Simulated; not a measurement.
## AlAs (F-43m): free strain along [111] against strain, fitted and tested on a withheld row

System: AlAs (F-43m), 1 Al and 1 As in the cell. From the study “AlAs (F-43m): modes against biaxial strain in the (111) plane”.

Method: DFT LDA, scalar-relativistic, plane waves, PAW; PAW set soft_1. Settings shared by all rows: cutoff 420 eV. The PAW files were made for PBE; the program adapts parts of them to the functional of the run, but their partial waves stay those of PBE, an approximation that was not tested in this session. Only the zone centre was solved, so an instability at another wavevector cannot show here.

Stress is positive in compression; energies are extrapolated to zero smearing, and E0 is that at rest; the axis is the normal of the plane; the edges not held and the atoms are relaxed in each cell.

Results; the value marked ? is withheld:

| strain (%) | free strain along [111] (%) |
| --- | --- |
| -4 | 2.281 |
| -3 | 1.692 |
| -2 | 1.113 |
| -1 | 0.549 |
| 0 | 0.000 |
| 1 | -0.526 |
| 2 | -1.037 |
| 3 | -1.529 |
| 4 | ? |

Choose a law, fit it, and give the withheld free strain along [111] (strain = 4 %).

**Law.** A free edge answers a strain in proportion at first, so a cubic holds the ratio and its change. In symbols, y = c0 + c1 x + c2 x² + c3 x³, both in %, with free strain along [111] in %.

**Fit.** Least squares on 8 rows gives c0 = 0.0022359, c1 = -0.53864, c2 = 0.0087706 and c3 = 2.3990e-4.

| strain (%) | computed | fit | computed − fit |
| --- | --- | --- | --- |
| -4 | 2.281 | 2.2818 | -0.0008 |
| -3 | 1.692 | 1.6906 | 0.0014 |
| -2 | 1.113 | 1.1127 | 0.0003 |
| -1 | 0.549 | 0.5494 | -0.0004 |
| 0 | 0.000 | 0.0022 | -0.0022 |
| 1 | -0.526 | -0.5274 | 0.0014 |
| 2 | -1.037 | -1.0380 | 0.0010 |
| 3 | -1.529 | -1.5283 | -0.0007 |

At zero strain the ratio is −c1 = 0.539, the biaxial relaxation ratio of this plane.

**Prediction.** At strain = 4 % the law predicts -1.9966 %. The computed value is -2.005 %, 0.0084 below the prediction (0.4 % of it). The row lies beyond the fitted rows, so this is an extrapolation. The miss is 7 times the rms residual of the fit, 0.0012.

Wall times in the study that this comes from, which may hold more runs than are used here (LDA, AlAs, 2 atoms, cutoff 420 eV), all on 4 threads of Intel Xeon at 2.50GHz (Skylake/Cascade Lake), shared host:

| run | k-mesh | runs | wall time |
| --- | --- | --- | --- |
| cell relaxation | 8×8×8 | 1 | 5.7 s |
| cell relaxation | 12×12×12 | 9 | 6.4 to 29 s each |
| DFPT phonons | 12×12×12 | 9 | 73 to 96 s each |

[Hosts, paths, dates, database ids (printed as entryN), source tags and the programs' standing remarks are cut or masked in the printed files.]
